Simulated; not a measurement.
Some values are withheld and marked by numbers in brackets.

```
! title: Monolayer In2Te5: surface electronic structure
! method: DFT, LDA, plane-wave PAW, default files, scalar-relativistic
! program: unnamed code
! settings of one run: cutoff 420 eV, 6×4×1 k-mesh, Fermi-Dirac occupations, smearing width 0.02 eV, photon energies (21.2, 150, 1253.6, 1486.7, 5414.7) eV, gaussian fwhm 0.15 eV, lorentzian fwhm at zero 0.05 eV, lorentzian slope 0.05 eV per eV, sample temperature 20 K, light linear, emission gaussian fwhm 0.8 eV, DOS method Gaussian, spectral half width 0.2 eV, supercell matrix ([1, 0, 0], [0, 1, 0], [0, 0, 1]), primitive lattice ([4.348, 0.0, 0.0], [2.170928, 8.497128, 0.0], [0.0, 0.0, 19.091942]) Å, paw
! cost: 5 runs, 22 min in all on 4 threads of Arm Neoverse V1, shared host (the runs of this entry)
! notes: The program’s warnings: gradients without spin orbit and xc potential rough in thin density. Spin–orbit coupling is left out, which matters for the heavy atoms here. The affinity uses the Kohn–Sham gap, which is too small, so the true affinity is lower and the true ionisation potential usually higher.
! ionisation potential: 5.20 eV
! electron affinity (Kohn–Sham): [1]
CELL_PARAMETERS angstrom
4.34800 0.00000 0.00000
2.17093 8.49713 0.00000
0.00000 0.00000 19.09194
ATOMIC_POSITIONS crystal
Te 0.16508 0.69257 0.60312
Te 0.41257 0.19918 0.59011
In 0.01343 0.99722 0.55924
Te 0.70622 0.61198 0.50093
In 0.39871 0.22681 0.44271
Te 0.99950 0.02488 0.41186
Te 0.24547 0.53143 0.39881
```

Fill in the bracketed values.

[1] electron affinity (Kohn–Sham) (In2Te5): 4.06 eV. The valence top of monolayer In2Te5 lies 5.20 eV below the vacuum and the lowest empty level 4.06 eV.

[Logs are printed without paths, hosts, clocks, repeated set-up lines and the standing remarks that a program may print on its own settings, such as how far it seeks lower states.]

[Hosts, paths, dates, database ids (printed as entryN), source tags and the programs' standing remarks are cut or masked in the printed files.]

[Maps of the electrostatic potential energy from the program leave out the sawtooth potential of an applied field or a dipole correction, so their vacuum need not be flat; work functions include it.]
